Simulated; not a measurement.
# Calculated records

```json
{"subject": "Bi2Te2Se (R-3m): spin-orbit coupling beyond the local functionals", "lattice_ang": [[2.1467, 1.2394, 9.9985], [-2.1467, 1.2394, 9.9985], [-0.0, -2.4788, 9.9985]], "atoms": [["Bi", 0.6057, 0.6057, 0.6057], ["Bi", 0.3943, 0.3943, 0.3943], ["Te", 0.2142, 0.2142, 0.2142], ["Te", 0.7858, 0.7858, 0.7858], ["Se", 1.0, 1.0, 1.0]], "method": "DFT, HSE06 with spin-orbit coupling, plane waves, PAW (and 1 further level or step)", "program": "unnamed code", "settings_of_one_run": "cutoff 420 eV, 4×4×4 k-mesh, smearing width 0.02 eV, default PAW", "cost": "2 runs, 4 min in all on 1 × NVIDIA H100 80GB HBM3 (shared by 6 runs) with 3 threads of AMD EPYC 7R13 (Zen 3), shared host (the runs of this entry)", "notes": "The program’s warnings: device shed. Geometry: measured lattice cell, ions relaxed with r2SCAN; the structure entry is the Materials Project’s. The lattice is static and excitons are left out.", "results": {"hse06": "0.48 eV", "hse06_soc": "0.46 eV"}}
```

[Paths, hosts, dates, memory and timing lines, banners, echoed tables and standing remarks are left out of the program output.]

[Logs are printed without paths, hosts, clocks, repeated set-up lines and the standing remarks that a program may print on its own settings, such as how far it seeks lower states.]

[Runs of the session that timed out or met a known fault of the program may be left out.]

[Cells called generated may have been cut or substituted from an entry of the Crystallography Open Database or the Materials Project.]

[Hosts, paths, dates, database ids (printed as entryN), source tags and the programs' standing remarks are cut or masked in the printed files.]
